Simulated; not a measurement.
**V_O-Zr_Si (0) in a 72-atom cell of SiO2 (P3_121)**

Wanted: the geometry of V_O-Zr_Si at charge 0 in SiO2 (P3_121), and the states that it brings. We take a cell of 72 host atoms with 1 site emptied and Zr put on another atom's site.

Program: an electronic-structure code. Level of theory: plane-wave PAW DFT, r2SCAN; relaxation and single points of a defect supercell. Results are calculated unless marked as measured.

### 1. The starting structure

The cell holds 71 atoms: 23 Si, 47 O and 1 Zr. Cell: a = 9.842 Å, b = 9.842 Å, c = 10.833 Å, α = 90.0°, β = 90.0°, γ = 120.0°. It derives from SiO2 (space group P3_121). Nearest the centre at fractional (0.279, 0.347, 0.529): Zr10 at 0.81 Å, O9 at 2.02 Å, O15 at 2.02 Å, O4 at 2.04 Å, Si29 at 2.31 Å, O14 at 3.02 Å, Si2 at 3.20 Å, O34 at 3.29 Å.

Screening for the image-charge correction: ε∞ = (2.49, 2.49, 2.52), ε0 = (4.64, 4.64, 4.86), computed on the host (DFPT, PBEsol, on the r2SCAN cell), and a cell off the functional's own equilibrium shifts the ionic part.

The cell's shortest repeat is 9.8 Å.

The run is spin-polarised, with the moment locked to 2 μB.

### 2. Relaxing the atoms, r2SCAN

Each atom starts 0.05 Å or so off its site in a random direction. Forces are taken at one point at (¼, ¼, ¼). The moment is locked at 2 μB to get this spin state; other moments, where tried, are runs of their own.

The input, q0_M2.relax/input.yaml:

```yaml
crystal:
  lattice:
    - [9.84220413, 0.0, 0.0]
    - [-4.92110207, 8.52359881, 0.0]
    - [0.0, 0.0, 10.83306953]
  atoms:
    - { symbol: Si, position: [0.26551436, 0.26551436, 0.0] }
    - { symbol: Si, position: [0.0, 0.23448564, 0.33333333] }
    - { symbol: Si, position: [0.23448564, 0.0, 0.16666667] }
    - { symbol: O, position: [0.13451903, 0.2066065, 0.39229212] }
    - { symbol: O, position: [0.2933935, 0.42791253, 0.05895878] }
    - { symbol: O, position: [0.07208747, 0.36548097, 0.22562545] }
    - { symbol: O, position: [0.2066065, 0.13451903, 0.10770788] }
    - { symbol: O, position: [0.36548097, 0.07208747, 0.27437455] }
    - { symbol: O, position: [0.42791253, 0.2933935, 0.44104122] }
    - { symbol: Zr, position: [0.26551436, 0.26551436, 0.5] }
    - { symbol: Si, position: [0.0, 0.23448564, 0.83333333] }
    - { symbol: Si, position: [0.23448564, 0.0, 0.66666667] }
    - { symbol: O, position: [0.13451903, 0.2066065, 0.89229212] }
    - { symbol: O, position: [0.07208747, 0.36548097, 0.72562545] }
    - { symbol: O, position: [0.2066065, 0.13451903, 0.60770788] }
    - { symbol: O, position: [0.36548097, 0.07208747, 0.77437455] }
    - { symbol: O, position: [0.42791253, 0.2933935, 0.94104122] }
    - { symbol: Si, position: [0.26551436, 0.76551436, 0.0] }
    - { symbol: Si, position: [0.0, 0.73448564, 0.33333333] }
    - { symbol: Si, position: [0.23448564, 0.5, 0.16666667] }
    - { symbol: O, position: [0.13451903, 0.7066065, 0.39229212] }
    - { symbol: O, position: [0.2933935, 0.92791253, 0.05895878] }
    - { symbol: O, position: [0.07208747, 0.86548097, 0.22562545] }
    - { symbol: O, position: [0.2066065, 0.63451903, 0.10770788] }
    - { symbol: O, position: [0.36548097, 0.57208747, 0.27437455] }
    - { symbol: O, position: [0.42791253, 0.7933935, 0.44104122] }
    - { symbol: Si, position: [0.26551436, 0.76551436, 0.5] }
    - { symbol: Si, position: [0.0, 0.73448564, 0.83333333] }
    - { symbol: Si, position: [0.23448564, 0.5, 0.66666667] }
    - { symbol: O, position: [0.13451903, 0.7066065, 0.89229212] }
    - { symbol: O, position: [0.2933935, 0.92791253, 0.55895878] }
    - { symbol: O, position: [0.07208747, 0.86548097, 0.72562545] }
    - { symbol: O, position: [0.2066065, 0.63451903, 0.60770788] }
    - { symbol: O, position: [0.36548097, 0.57208747, 0.77437455] }
    - { symbol: O, position: [0.42791253, 0.7933935, 0.94104122] }
    - { symbol: Si, position: [0.76551436, 0.26551436, 0.0] }
    - { symbol: Si, position: [0.5, 0.23448564, 0.33333333] }
    - { symbol: Si, position: [0.73448564, 0.0, 0.16666667] }
    - { symbol: O, position: [0.63451903, 0.2066065, 0.39229212] }
    - { symbol: O, position: [0.7933935, 0.42791253, 0.05895878] }
    - { symbol: O, position: [0.57208747, 0.36548097, 0.22562545] }
    - { symbol: O, position: [0.7066065, 0.13451903, 0.10770788] }
    - { symbol: O, position: [0.86548097, 0.07208747, 0.27437455] }
    - { symbol: O, position: [0.92791253, 0.2933935, 0.44104122] }
    - { symbol: Si, position: [0.76551436, 0.26551436, 0.5] }
    - { symbol: Si, position: [0.5, 0.23448564, 0.83333333] }
    - { symbol: Si, position: [0.73448564, 0.0, 0.66666667] }
    - { symbol: O, position: [0.63451903, 0.2066065, 0.89229212] }
    - { symbol: O, position: [0.7933935, 0.42791253, 0.55895878] }
    - { symbol: O, position: [0.57208747, 0.36548097, 0.72562545] }
    - { symbol: O, position: [0.7066065, 0.13451903, 0.60770788] }
    - { symbol: O, position: [0.86548097, 0.07208747, 0.77437455] }
    - { symbol: O, position: [0.92791253, 0.2933935, 0.94104122] }
    - { symbol: Si, position: [0.76551436, 0.76551436, 0.0] }
    - { symbol: Si, position: [0.5, 0.73448564, 0.33333333] }
    - { symbol: Si, position: [0.73448564, 0.5, 0.16666667] }
    - { symbol: O, position: [0.63451903, 0.7066065, 0.39229212] }
    - { symbol: O, position: [0.7933935, 0.92791253, 0.05895878] }
    - { symbol: O, position: [0.57208747, 0.86548097, 0.22562545] }
    - { symbol: O, position: [0.7066065, 0.63451903, 0.10770788] }
    - { symbol: O, position: [0.86548097, 0.57208747, 0.27437455] }
    - { symbol: O, position: [0.92791253, 0.7933935, 0.44104122] }
    - { symbol: Si, position: [0.76551436, 0.76551436, 0.5] }
    - { symbol: Si, position: [0.5, 0.73448564, 0.83333333] }
    - { symbol: Si, position: [0.73448564, 0.5, 0.66666667] }
    - { symbol: O, position: [0.63451903, 0.7066065, 0.89229212] }
    - { symbol: O, position: [0.7933935, 0.92791253, 0.55895878] }
    - { symbol: O, position: [0.57208747, 0.86548097, 0.72562545] }
    - { symbol: O, position: [0.7066065, 0.63451903, 0.60770788] }
    - { symbol: O, position: [0.86548097, 0.57208747, 0.77437455] }
    - { symbol: O, position: [0.92791253, 0.7933935, 0.94104122] }
  host:
    repeats: [2, 2, 2]
    atoms:
      - { symbol: Si, position: [0.53102872, 0.53102872, 0.0] }
      - { symbol: Si, position: [0.0, 0.46897128, 0.66666667] }
      # ... 7 more atoms of the perfect host
basis:
  ecutwfc: 500
  xc_grid: 2
hamiltonian:
  xc: r2scan
  pseudopotentials: { kind: paw, paw: { folder: soft_1 } }
kpoints:
  mp_grid: { grid: [1, 1, 1], shift: [0.25, 0.25, 0.25] }
magnetization:
  spin_polarized: true
  initial_magnetization: 2
  spin_locking: { lock_magnetization: hard }
scf:
  occupations: { method: fixed }
  max_iter: 60
output:
  forces: true
  charged_corrections:
    epsilon: [2.49, 2.49, 2.52]
    static_epsilon: [4.64, 4.64, 4.86]
    defect_position: [0.279454, 0.346713, 0.529479]
relax:
  f_tol: 0.02
  max_steps: 80
  random_displacement: { amplitude: 0.05, seed: 8710 }
checkpoint:
  write: "../q0_M2.relax.run"
  compress: false
  write_wavefunctions: true
  write_every: 100000
```

Launch:

```console
$ dft run input.yaml --threads 8 --pin off --max-ram 15073MiB --backend cpu --events-out ev --progress --plain --runs-dir out
```

Numbers of over 12 decimals in the logs are rounded to 6 here.

Log:

```text
[... repeated set-up lines and file paths are left out, and long positions are rounded to six places ...]
Warning: This run holds its total moment fixed (magnetization.spin_locking.lock_magnetization: hard) and mixes its density by anderson or broyden (scf.mixing.algorithm, typed or taken by auto). [...]
Engine: dft, aarch64-unknown-linux-gnu
Pseudopotentials: kind: paw
Pseudopotential: Si, paw, valence charge 4, recommended cutoff 500 eV (meta_gga), soft_1/Si.paw
Pseudopotential: O, paw, valence charge 6, recommended cutoff 500 eV (meta_gga), soft_1/O.paw
Pseudopotential: Zr, paw, valence charge 12, recommended cutoff 500 eV (meta_gga), soft_1/Zr.paw
Functional definition: r2SCAN
  parameter k0 = 0.174
  parameter k1 = 0.065
  parameter a1 = 4.9479
  exchange = r2scan_x(k0 = k0, k1 = k1, a1 = a1)
  correlation = r2scan_c
Crystal: 71 atoms, lattice volume = 908.797 Å³
Basis set: ecut = 500 eV, 23025 PW (Γ), exchange–correlation on 144×144×160 points (8 copies of the dense FFT grid, shifted against one another)
Bands: 265, of which v1, the nominal top of the filled ones, is band 193 counted from 1 (192 counted from 0)
Symmetry: 1 space group operations
k-points: 1
Non-local potential: Si, projectors of the file, l = 0: 2, l = 1: 2, l = 2: 1
Non-local potential: O, projectors of the file, l = 0: 2, l = 1: 2, l = 2: 1
Non-local potential: Zr, projectors of the file, l = 0: 3, l = 1: 2, l = 2: 2, l = 3: 1
PAW form: soft (Blöchl's): semilocal exchange-correlation on the pseudo side does not see the compensation charge
PAW frozen core: Si, regenerated for the run's functional (the file was generated under x = pbe(κ = 0.804, μ = 0.219515), c = pbe(β = 0.066725))
PAW frozen core: O, regenerated for the run's functional (the file was generated under x = pbe(κ = 0.804, μ = 0.219515), c = pbe(β = 0.066725))
PAW frozen core: Zr, regenerated for the run's functional (the file was generated under x = pbe(κ = 0.804, μ = 0.219515), c = pbe(β = 0.066725))
PAW one-centre angular grid: Si, 302 points (default); XC on 160 Gauss nodes
PAW one-centre angular grid: O, 302 points (default); XC on 160 Gauss nodes
PAW one-centre angular grid: Zr, 590 points (default); XC on 160 Gauss nodes
Initial density: superposition of atomic densities (chi_scale 0.1, normalization cell, long waves kept (reshape's long-wave potential 0.57 eV rms))
Starting moments: Σ|m| = 2 μB on 71 of 71 sites
Initial wavefunctions: pseudopotential atomic-orbital guess
Functional: x = r2scan, c = r2scan; τ floored in thin density (d = 2e-4 eV/Å³)
SCF iter   1: F=—  HF=-45730.475946 eV  |F-HF|=—  |Δ(HF+E_count)|=         —  Δρ=6.54e-2 (↑6.54e-2 ↓6.50e-2)  dr2=1.61e2  dr2_τ=4.36e0  dr2_m=5.07e-1  M=2.000 μB ∫|m|=2.092 μB  β_m=1.20  ethr=3.10e-3  ⟨swp⟩=5.0  Hψ=2016  notcnv=0  defer=138
preconditioner: auto → Resta (q_TF=auto, 2.365 Å⁻¹)  ε∞=2.7  [insulator: Δε(μ)=0.397 eV  Ē_g=17.668 eV  n_scr=212 (ndim 8)  ℏωp=23.1 eV  f_vac=0.003  ε∞_Penn≈2.7]
spin=Collinear: Resta preconditioning applied to the charge; magnetization (m = ρ↑ − ρ↓) channel mixes plain (no charge-response kernel on spin).
SCF iter   2: F=—  HF=-45698.784865 eV  |F-HF|=—  |Δ(HF+E_count)|=    3.17e1  Δρ=3.38e-2 (↑3.28e-2 ↓3.38e-2)  dr2=4.59e1  dr2_τ=4.39e-1  dr2_m=7.03e-2  M=2.000 μB ∫|m|=2.138 μB  β_m=1.20  ethr=3.10e-3  ⟨swp⟩=4.5  Hψ=958  notcnv=0  defer=140  κ⁻¹=1.0e0(r=1)
SCF iter   3: F=—  HF=-45693.790243 eV  |F-HF|=—  |Δ(HF+E_count)|=    4.99e0  Δρ=1.63e-2 (↑1.63e-2 ↓1.61e-2)  dr2=5.20e0  dr2_τ=1.37e-1  dr2_m=2.97e-2  M=2.000 μB ∫|m|=2.104 μB  β_m=1.20  ethr=3.10e-3  ⟨swp⟩=4.0  Hψ=1160  notcnv=0  defer=139  κ⁻¹=6.3e-2(r=2)
SCF iter   4: F=—  HF=-45694.225605 eV  |F-HF|=—  |Δ(HF+E_count)|=   4.35e-1  Δρ=1.06e-2 (↑1.06e-2 ↓1.06e-2)  dr2=1.96e0  dr2_τ=1.84e-1  dr2_m=3.26e-3  M=2.000 μB ∫|m|=2.084 μB  β_m=1.20  ethr=1.35e-3  ⟨swp⟩=3.0  Hψ=945  notcnv=0  defer=140  κ⁻¹=8.9e-3(r=3)
SCF iter   5: F=—  HF=-45694.662032 eV  |F-HF|=—  |Δ(HF+E_count)|=   4.36e-1  Δρ=3.27e-3 (↑2.92e-3 ↓3.27e-3)  dr2=2.66e-1  dr2_τ=2.45e-2  dr2_m=4.56e-3  M=2.000 μB ∫|m|=2.070 μB  β_m=1.20  ethr=5.07e-4  ⟨swp⟩=3.5  Hψ=796  notcnv=0  defer=140  κ⁻¹=3.2e-3(r=4)
SCF iter   6: F=—  HF=-45694.804902 eV  |F-HF|=—  |Δ(HF+E_count)|=   1.43e-1  Δρ=1.08e-3 (↑1.05e-3 ↓1.08e-3)  dr2=3.72e-2  dr2_τ=8.66e-4  dr2_m=3.77e-4  M=2.000 μB ∫|m|=2.068 μB  β_m=1.20  ethr=6.90e-5  ⟨swp⟩=3.5  Hψ=938  notcnv=0  defer=140  κ⁻¹=7.3e-4(r=5)
SCF iter   7: F=—  HF=-45694.829277 eV  |F-HF|=—  |Δ(HF+E_count)|=   2.44e-2  Δρ=6.61e-4 (↑6.50e-4 ↓6.61e-4)  dr2=1.24e-2  dr2_τ=2.28e-4  dr2_m=3.27e-5  M=2.000 μB ∫|m|=2.069 μB  β_m=1.20  ethr=9.64e-6  ⟨swp⟩=4.0  Hψ=799  notcnv=0  defer=140  κ⁻¹=6.0e-5(r=6)
SCF iter   8: F=—  HF=-45694.833995 eV  |F-HF|=—  |Δ(HF+E_count)|=   4.72e-3  Δρ=3.27e-4 (↑3.23e-4 ↓3.27e-4)  dr2=3.07e-3  dr2_τ=5.36e-5  dr2_m=2.52e-5  M=2.000 μB ∫|m|=2.069 μB  β_m=1.20  ethr=3.22e-6  ⟨swp⟩=3.0  Hψ=792  notcnv=0  defer=140  κ⁻¹=1.5e-5(r=7)
SCF iter   9: F=—  HF=-45694.836367 eV  |F-HF|=—  |Δ(HF+E_count)|=   2.37e-3  Δρ=1.41e-4 (↑1.32e-4 ↓1.41e-4)  dr2=5.43e-4  dr2_τ=8.31e-6  dr2_m=1.04e-5  M=2.000 μB ∫|m|=2.069 μB  β_m=1.20  ethr=7.95e-7  ⟨swp⟩=2.0  Hψ=920  notcnv=0  defer=140  κ⁻¹=4.5e-6(r=8)
SCF iter  10: F=—  HF=-45694.836666 eV  |F-HF|=—  |Δ(HF+E_count)|=   2.99e-4  Δρ=5.97e-5 (↑5.97e-5 ↓5.92e-5)  dr2=1.01e-4  dr2_τ=1.50e-6  dr2_m=1.76e-6  M=2.000 μB ∫|m|=2.069 μB  β_m=1.20  ethr=1.41e-7  ⟨swp⟩=2.5  Hψ=791  notcnv=0  defer=140  κ⁻¹=2.7e-6(r=8)
SCF iter  11: F=—  HF=-45694.836703 eV  |F-HF|=—  |Δ(HF+E_count)|=   3.67e-5  Δρ=3.50e-5 (↑3.50e-5 ↓3.45e-5)  dr2=3.99e-5  dr2_τ=5.10e-7  dr2_m=1.39e-7  M=2.000 μB ∫|m|=2.069 μB  β_m=1.20  ethr=2.62e-8  ⟨swp⟩=2.5  Hψ=788  notcnv=0  defer=140  κ⁻¹=6.3e-6(r=8)
SCF iter  12: F=—  HF=-45694.836721 eV  |F-HF|=—  |Δ(HF+E_count)|=   1.85e-5  Δρ=1.63e-5 (↑1.51e-5 ↓1.63e-5)  dr2=7.55e-6  dr2_τ=1.18e-7  dr2_m=1.09e-7  M=2.000 μB ∫|m|=2.069 μB  β_m=1.20  ethr=2.59e-9  ⟨swp⟩=3.0  Hψ=1707  notcnv=0  κ⁻¹=3.0e-6(r=8)
SCF iter  13: F=-45694.836727 eV  HF=-45694.836727 eV  |F-HF|=3.24e-7  |Δ(HF+E_count)|=   5.73e-6  Δρ=6.94e-6 (↑6.94e-6 ↓6.62e-6)  dr2=1.20e-6  dr2_τ=2.26e-8  dr2_m=5.27e-8  M=2.000 μB ∫|m|=2.069 μB  ethr=1.96e-9  ⟨swp⟩=4.0  Hψ=1309  notcnv=0
SCF 1 converged in 13 iterations: F = -45694.836727 eV  dr2 = 1.20e-6
  greatest PAW one-centre occupation: 1.008 electrons in one spin orbital (limit 2), on the Zr atom at site 9 (counted from 0), in its partial waves of l = 0
[...]
relax step  13: F+E_penalty+E_count = -45704.71229735 eV  Δ(F+E_penalty+E_count) = -3.907e-3 eV  max|allowed force component| = 3.328e-2 eV/Å  Δτ_max = 0.0383 Å  (13 SCF iters, accepted)
relax step  14: F+E_penalty+E_count = -45704.70233179 eV  Δ(F+E_penalty+E_count) = +9.966e-3 eV  max|allowed force component| = 2.684e-1 eV/Å  Δτ_max = 0.0620 Å  (13 SCF iters, rejected (line search))
relax step  15: F+E_penalty+E_count = -45704.71406515 eV  Δ(F+E_penalty+E_count) = -1.768e-3 eV  max|allowed force component| = 8.096e-2 eV/Å  Δτ_max = 0.0295 Å  (12 SCF iters, accepted)
relax step  16: F+E_penalty+E_count = -45704.71410975 eV  Δ(F+E_penalty+E_count) = -4.460e-5 eV  max|allowed force component| = 4.717e-2 eV/Å  Δτ_max = 0.0320 Å  (8 SCF iters, dr2 threshold 1.99e-6 eV, accepted)
relax step  17: F+E_penalty+E_count = -45704.71080819 eV  Δ(F+E_penalty+E_count) = +3.302e-3 eV  max|allowed force component| = 1.769e-1 eV/Å  Δτ_max = 0.0282 Å  (8 SCF iters, dr2 threshold 7.55e-7 eV, rejected (line search))
relax step  18: F+E_penalty+E_count = -45704.71439640 eV  Δ(F+E_penalty+E_count) = -2.867e-4 eV  max|allowed force component| = 1.108e-1 eV/Å  Δτ_max = 0.0141 Å  (10 SCF iters, accepted)
relax step  19: F+E_penalty+E_count = -45704.71494904 eV  Δ(F+E_penalty+E_count) = -5.526e-4 eV  max|allowed force component| = 1.266e-2 eV/Å  Δτ_max = 0.0085 Å  (6 SCF iters, dr2 threshold 4.17e-6 eV, accepted)
iter 1 solved again at ethr=6.59e-10 eV; its pass at ethr=3.10e-3 eV (dr2=2.54e-6 eV) is discarded
SCF iter   1: F=—  HF=-45704.714949 eV  |F-HF|=—  |Δ(HF+E_count)|=         —  Δρ=9.59e-6 (↑8.82e-6 ↓9.59e-6)  dr2=2.54e-6  dr2_τ=2.46e-8  dr2_m=1.44e-8  M=2.000 μB ∫|m|=2.081 μB  β_m=1.20  ethr=6.59e-10  ⟨swp⟩=1.0  Hψ=1206  notcnv=0  defer=131
SCF iter   2: F=—  HF=-45704.714949 eV  |F-HF|=—  |Δ(HF+E_count)|=   3.81e-7  Δρ=6.77e-6 (↑6.05e-6 ↓6.77e-6)  dr2=1.29e-6  dr2_τ=1.30e-8  dr2_m=3.49e-9  M=2.000 μB ∫|m|=2.081 μB  β_m=1.20  ethr=6.59e-10  ⟨swp⟩=2.0  Hψ=597  notcnv=0  defer=131  κ⁻¹=1.0e0(r=1)
SCF iter   3: F=—  HF=-45704.714949 eV  |F-HF|=—  |Δ(HF+E_count)|=   5.60e-7  Δρ=2.00e-6 (↑2.00e-6 ↓1.76e-6)  dr2=9.90e-8  dr2_τ=1.47e-9  dr2_m=2.96e-9  M=2.000 μB ∫|m|=2.081 μB  β_m=1.20  ethr=2.59e-11  ⟨swp⟩=3.0  Hψ=2002  notcnv=0  κ⁻¹=1.9e-2(r=2)
SCF iter   4: F=-45704.714950 eV  HF=-45704.714950 eV  |F-HF|=2.48e-8  |Δ(HF+E_count)|=   3.91e-8  Δρ=1.45e-6 (↑1.45e-6 ↓1.26e-6)  dr2=5.34e-8  dr2_τ=4.94e-10  dr2_m=4.59e-10  M=2.000 μB ∫|m|=2.081 μB  ethr=2.56e-11  ⟨swp⟩=3.5  Hψ=1312  notcnv=0
SCF 20 converged in 4 iterations: F = -45704.714950 eV  dr2 = 5.34e-8
relax step  20: F+E_penalty+E_count = -45704.71494955 eV  Δ(F+E_penalty+E_count) = -5.048e-7 eV  max|allowed force component| = 1.271e-2 eV/Å  Δτ_max = 0.0000 Å  (4 SCF iters, accepted)
NSCF: frozen V_eff on 1 k-points
the band table was solved once a step of the walk had ended and its energy, with any forces and stress, was formed, with the checks that follow a solve (2880 applications of the Hamiltonian). They found nothing against the state; [...]
iter 1 solved again at ethr=1.38e-11 eV; its pass at ethr=3.10e-3 eV (dr2=5.34e-8 eV) is discarded
SCF iter   1: F=—  HF=-45704.714950 eV  |F-HF|=—  |Δ(HF+E_count)|=         —  Δρ=1.45e-6 (↑1.45e-6 ↓1.26e-6)  dr2=5.34e-8  dr2_τ=4.93e-10  dr2_m=4.60e-10  M=2.000 μB ∫|m|=2.081 μB  β_m=1.20  ethr=1.38e-11  ⟨swp⟩=1.0  Hψ=1472  notcnv=0
SCF iter   2: F=-45704.714950 eV  HF=-45704.714950 eV  |F-HF|=1.68e-8  |Δ(HF+E_count)|=   1.14e-8  Δρ=1.09e-6 (↑1.09e-6 ↓1.00e-6)  dr2=3.27e-8  dr2_τ=2.71e-10  dr2_m=5.39e-11  M=2.000 μB ∫|m|=2.081 μB  ethr=1.38e-11  ⟨swp⟩=3.0  Hψ=1215  notcnv=0
SCF 21 converged in 2 iterations: F = -45704.714950 eV  dr2 = 3.27e-8
NSCF: frozen V_eff on 1 k-points
the band table was solved once a step of the walk had ended and its energy, with any forces and stress, was formed, with the checks that follow a solve (1861 applications of the Hamiltonian). They found nothing against the state; [...]
SCF converged after 2 iterations
Stability not checked: this state was not tested for a lower state beside it, because the mixer in use, unlike msr1, does not test its closes by its own steps (another_mixer; see scf.mixing.algorithm and scf.lower_state_search)
Magnetization: 2.0000 μB (194.0000 up, 192.0000 down)
Absolute magnetization: 2.0868 μB (∫|ρ↑−ρ↓|, with the PAW one-centre terms)
Spin contamination: 0.0046 ħ² per cell (⟨S²⟩ above its minimum at these occupations)
Per-site moments (μB) at R_I (Å): [(1.478079860978329e-5, 0.665046), (0.000397946, 0.658360), (1.0825393437718073e-5, 0.664587), [... 68 left out ...]
Free energy (F): -45704.714950 eV
Harris-Foulkes:  -45704.714950 eV  (|F-HF|=1.68e-8)
Internal energy: -45704.714950 eV  (E = F + TS)
E sigma→0 (E₀):  -45704.714950 eV
Fermi energy:    6.534635 (↑ 7.048901, ↓ 2.470981) eV
--- Per-component energies (eV) ---
  E_band       = -2029.060050
  E_kinetic    = 9494.646827
  E_local      = -23759.819979  (includes V_loc(G=0)·N_el)
  E_nonlocal   = 2993.092286
  E_hartree    = 8717.928663
  E_xc         = -4745.303770
  E_vxc        = -6269.531542  (∫ρ·V_xc dr)
  E_paw        = -22699.358386  (= ΣΔE_a)
  E_vpaw       = -2315.333378  (= ΣTr[D̂ρ^β])
  E_aug_tail   = 0.013271  (compensation charges beyond the density's cutoff)
  E_vtau       = 392.014915  (kinetic-family band-sum trace: ∫τ·v_τ [+ j·A + Jᵃ·Aᵃ] dr)
  E_ewald      = -15702.489925
  E_core_change = -3.423936  (= ΣΔE_core)
  E_smearing   = -0.000000  (= −TS)
  E_closure    = -0.000000  (closes the sum)
  Σ components = -45704.714950   (vs F -45704.714950, Δ=0.00e0)
--- Forces (eV/Å), atoms counted from 1 ---
  atom   1  Si     0.00103896    -0.00176551    -0.00192689
  atom   2  Si     0.00437908    -0.00399784     0.00324826
  [... 1 atom left out ...]
  atom   4  O      0.00145239     0.00311314     0.00200735
  [... 4 atoms left out ...]
  atom   9  O     -0.00844114     0.00011783     0.00251617
  atom  10  Zr     0.00805660    -0.01269160    -0.00007616
  [... 3 atoms left out ...]
  atom  14  O      0.00138033     0.01028700    -0.00714752
  atom  15  O     -0.00018317     0.00539954    -0.00485954
  [... 13 atoms left out ...]
  atom  29  Si    -0.00228342     0.00193710     0.00562262
  [... 3 atoms left out ...]
  atom  33  O      0.00015829    -0.00893430     0.00270425
  atom  34  O     -0.00091118    -0.00920850    -0.00567160
  [... 9 atoms left out ...]
  atom  44  O     -0.00214205     0.00084468     0.00247618
  [... 27 atoms left out ...]
  max |Σ_I F_I| component: 1.21e-3 eV/Å
--- Band table (eV) ---
  k-point 0 ↑: bands = ["-45.2271", "-23.0548", "-22.9113", "-22.6936", [... 257 left out ...] "14.8500", "14.8916", "14.9622", "15.0190"]
  k-point 0 ↓: bands = ["-44.7808", "-22.8847", "-22.2226", "-21.9909", [... 257 left out ...] "14.8840", "14.9166", "15.0034", "15.0606"]
--- Relaxed structure (20 steps of the walk, 16 accepted, 0 SCFs on fresh bases) ---
  F+E_penalty+E_count = -45704.71494955 eV   max|allowed force component| = 1.271e-2 eV/Å
  atoms:
    - { symbol: Si, position: [0.270186, 0.268755, 0.000247] }
    - { symbol: Si, position: [-0.004768, 0.232393, 0.322994] }
    [... 1 atom left out ...]
    - { symbol: O, position: [0.138151, 0.210795, 0.366727] }
    [... 4 atoms left out ...]
    - { symbol: O, position: [0.477927, 0.313609, 0.444267] }
    - { symbol: Zr, position: [0.290817, 0.318239, 0.498326] }
    [... 3 atoms left out ...]
    - { symbol: O, position: [0.059692, 0.370739, 0.737651] }
    - { symbol: O, position: [0.210559, 0.146876, 0.628296] }
    [... 13 atoms left out ...]
    - { symbol: Si, position: [0.222791, 0.500873, 0.677108] }
    [... 3 atoms left out ...]
    - { symbol: O, position: [0.201425, 0.634727, 0.609749] }
    - { symbol: O, position: [0.364063, 0.571989, 0.775734] }
    [... 9 atoms left out ...]
    - { symbol: O, position: [0.942125, 0.294147, 0.443780] }
    [... 27 atoms left out ...]
```

Elapsed: 7.7 min, on 8 threads of Arm Neoverse V2, shared host; peak memory 3.7 GiB; 60 min of CPU time.

(Continued in part 2 of 2.)

[Logs are printed without paths, hosts, clocks, repeated set-up lines and the standing remarks that a program may print on its own settings, such as how far it seeks lower states.]

[Hosts, paths, dates, database ids (printed as entryN), source tags and the programs' standing remarks are cut or masked in the printed files.]

[A defect's name tells the site on which it was built; relaxed atoms can leave that site.]

[For some hosts the program warned that the k-mesh of the response run may be too coarse for force constants and the static dielectric constant; such warnings are not shown here.]
